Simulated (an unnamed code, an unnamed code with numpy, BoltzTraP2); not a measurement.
## CsH: |S| of electrons against n = N_ionised, fitted and tested on a withheld row

The database entry behind the starting cell differs from later determinations by our own check (0.1 to 0.3 % short, probably kX units), so it need not match the best structure at ambient conditions.

System: CsH, 1 Cs and 1 H in the cell, space group Fm-3m. Cell as run: a = 4.509, b = 4.509, c = 4.509 Å, angles 60.0, 60.0, 60.0°, 2 atoms. From the study “CsH: polar coupling, polarons and model mobilities”.

Method: DFT PBEsol, scalar-relativistic, plane waves, PAW (unnamed code). Settings shared by all rows: cutoff 420 eV. The relaxation-time mobilities include in-scattering, computed again from the inputs after a first pass without it. The continuum model cannot tell whether a carrier traps itself on a few atoms, as holes do in many halides and oxides. Two models stand side by side: the polaron model dresses the carrier and counts polar modes alone, while the relaxation-time model keeps the bare mass and adds acoustic and impurity scattering, so their mobilities need not agree. Hellwarth's formula also reads low where kT is well under the phonon energy, by about 3kT/2ħω. These are closed-form models on parabolic, isotropic bands, good for trends.

Parabolic valleys; elastic rates added, polar scattering with in-scattering (Rode's ladder).

The table, with one value held back:

```tsv
n = N_ionised (cm⁻³)	|S| of electrons (μV/K)
1.000e15	?
1.000e16	865
1.000e17	670
1.000e18	479
1.000e19	282
1.000e20	102
```

**Question.** Choose a law, fit it, and give the withheld |S| of electrons (n = N_ionised = 1.000e15 cm⁻³).

**Law.** For a non-degenerate semiconductor the Seebeck coefficient moves by (k/e) ln 10 = 198 μV/K for each decade of carriers, a straight line in log10 n. Only rows with |S| over 200 μV/K (a picked bound, near the onset of degeneracy) and past any maximum of |S| are used. In symbols, S = c0 + c1 log10 n, with |S| of electrons in μV/K.

**Fit.** Least squares on 4 rows: the means are 17.5 for log10 n and 574 for the value; the sums about the means are Sxx = 5 and Sxy = -970. So c1 = Sxy/Sxx = -194 and c0 = 574 − c1 × 17.5 = 3969.

```tsv
n = N_ionised (cm⁻³)	log10 n	computed	fit	computed − fit
1.000e16	16	865	865.0	0.0
1.000e17	17	670	671.0	-1.0
1.000e18	18	479	477.0	2.0
1.000e19	19	282	283.0	-1.0
```

The slope is -194 μV/K a decade, 98 % of the non-degenerate 198.

**Prediction.** At n = N_ionised = 1.000e15 cm⁻³, log10 n = 15, so the law predicts 1059.0 μV/K. The computed value is 1062 μV/K, 3.0 above the prediction (0.3 % of it). The row lies beyond the fitted rows, so this is an extrapolation. The miss is 2.4 times the rms residual of the fit, 1.2.

Wall times in the study that this comes from, which may hold more runs than are used here (PBEsol, CsH, 2 atoms), all on 2 threads of Intel Xeon Platinum 8375C at 2.90GHz (Ice Lake), shared host:

| program | run | k-mesh | cutoff | dense mesh | runs | wall time |
| --- | --- | --- | --- | --- | --- | --- |
| unnamed code | SCF | 6×6×6 | 420 eV | – | 1 | 0.52 s |
| unnamed code | SCF | 8×8×8 | 420 eV | – | 1 | 0.79 s |
| unnamed code | SCF, dense-mesh levels and bands, from a saved state | 8×8×8 | 420 eV | 18×18×18 | 1 | 2.4 s |
| unnamed code | SCF and states at listed k-points, from a saved state | 8×8×8 | 420 eV | – | 1 | 1.9 s |
| BoltzTraP2 | BoltzTraP2 interpolation and integration | – | – | 18×18×18 | 1 | 4.6 s |
| unnamed code | SCF and states at listed k-points | 6×6×6 | 420 eV | – | 6 | 0.66 to 0.96 s each |
| unnamed code | DFPT phonons | 8×8×8 | 420 eV | – | 1 | 12 s |

[Launcher and loader lines and one remark on files are left out of these logs.]

[Logs are printed without paths, hosts, clocks, repeated set-up lines and the standing remarks that a program may print on its own settings, such as how far it seeks lower states.]

[Hosts, paths, dates, database ids (printed as entryN), source tags and the programs' standing remarks are cut or masked in the printed files.]
